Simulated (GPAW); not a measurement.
Consider Cu3N (Pm-3m).

```xyz
4
Lattice="3.8070 0.0000 0.0000 0.0000 3.8070 0.0000 0.0000 0.0000 3.8070" Properties=species:S:1:pos:R:3 pbc="T T T"
Cu    0.0000    0.0000    1.9035
Cu    0.0000    1.9035    0.0000
Cu    1.9035    0.0000    0.0000
N     0.0000    0.0000    0.0000
```

Absorber: atom 4, with 6 Cu at 1.90 Å (octahedral, site symmetry m-3m). Method: GPAW, PBE, full core hole (charged cell), 16-atom cell with 6.6 Å between holes, 4×4×4 k points, dipole transitions, Gaussian full width 0.9 eV up to 4 eV, rising linearly to 3.5 eV at 25 eV.

The database entry behind the starting cell differs from later determinations by our own check (0.1 to 0.3 % short, probably kX units), so it need not match the best structure at ambient conditions.

Q: What does the N K edge look like?

Main maxima up to 24 eV above the zero (height): 2.0 eV (2.91), 6.3 eV (1.89) and 15.6 eV (1.26). A K edge sees empty p states on the absorber. The total-energy difference plus the lowest empty eigenvalue puts the zero at 406.21 eV. One term is added: -7.82 eV, since the hole is spin-paired here and a spin-polarised one costs that much less in the free atom (computed apart). The photon energy is then 398.39 eV. The functional and the charged cell's background leave an error of a few eV in such absolute values.

The N K spectrum (energy from the lowest empty level; intensity scaled to a mean of 1 over the first 20 eV):

```tsv
E (eV)	intensity
-2.0	0.00
-1.5	0.00
-1.0	0.00
-0.5	0.00
0.0	0.02
0.5	0.22
1.0	0.87
1.5	2.21
2.0	2.91
2.5	2.55
3.0	1.95
3.5	1.52
4.0	1.34
4.5	0.92
5.0	0.74
5.5	1.08
6.0	1.71
6.5	1.87
7.0	1.50
7.5	1.02
8.0	0.54
8.5	0.28
9.0	0.23
9.5	0.24
10.0	0.27
10.5	0.30
11.0	0.33
11.5	0.41
12.0	0.51
12.5	0.61
13.0	0.72
13.5	0.83
14.0	0.95
14.5	1.09
15.0	1.20
15.5	1.26
16.0	1.23
16.5	1.13
17.0	1.00
17.5	0.90
18.0	0.84
18.5	0.79
19.0	0.75
19.5	0.70
20.0	0.65
20.5	0.60
21.0	0.57
21.5	0.55
22.0	0.55
22.5	0.54
23.0	0.54
23.5	0.52
24.0	0.50
24.5	0.48
25.0	0.45
25.5	0.43
26.0	0.42
26.5	0.42
27.0	0.44
27.5	0.47
28.0	0.51
28.5	0.56
29.0	0.62
29.5	0.67
30.0	0.71
30.5	0.72
31.0	0.70
31.5	0.66
32.0	0.60
```

The mesh is coarse (0.29 Å⁻¹ between points), so small maxima may be mesh ripples. The structure is a published determination, not relaxed.

Wall times of the underlying runs (GPAW, PBE, Cu3N, cutoff 500 eV), all on 4 MPI ranks of Arm Neoverse V2, shared host:

| run | atoms | k-mesh | spectrum's k-mesh | empty bands | core hole | wall time |
| --- | --- | --- | --- | --- | --- | --- |
| SCF | 4 | 7×7×7 | – | – | – | 4.5 s |
| core-level spectrum | 16 | 4×4×4 | 4×4×4 | 134 | FCH | 1.8 min |

[Banner, clock and machine lines of the logs are left out without a mark of their own.]

[Logs are printed without paths, hosts, clocks, repeated set-up lines and the standing remarks that a program may print on its own settings, such as how far it seeks lower states.]

[Hosts, paths, dates, database ids (printed as entryN), source tags and the programs' standing remarks are cut or masked in the printed files.]

[Lists of maxima count a maximum above −3 eV only where it reaches 4 % of the highest in the window and stands out from its surroundings by 2 % of it (1.5 % where it reaches 55 %); shoulders and weaker maxima are passed over, and of the rest the first, up to two pre-edge ones and the few strongest are named.]
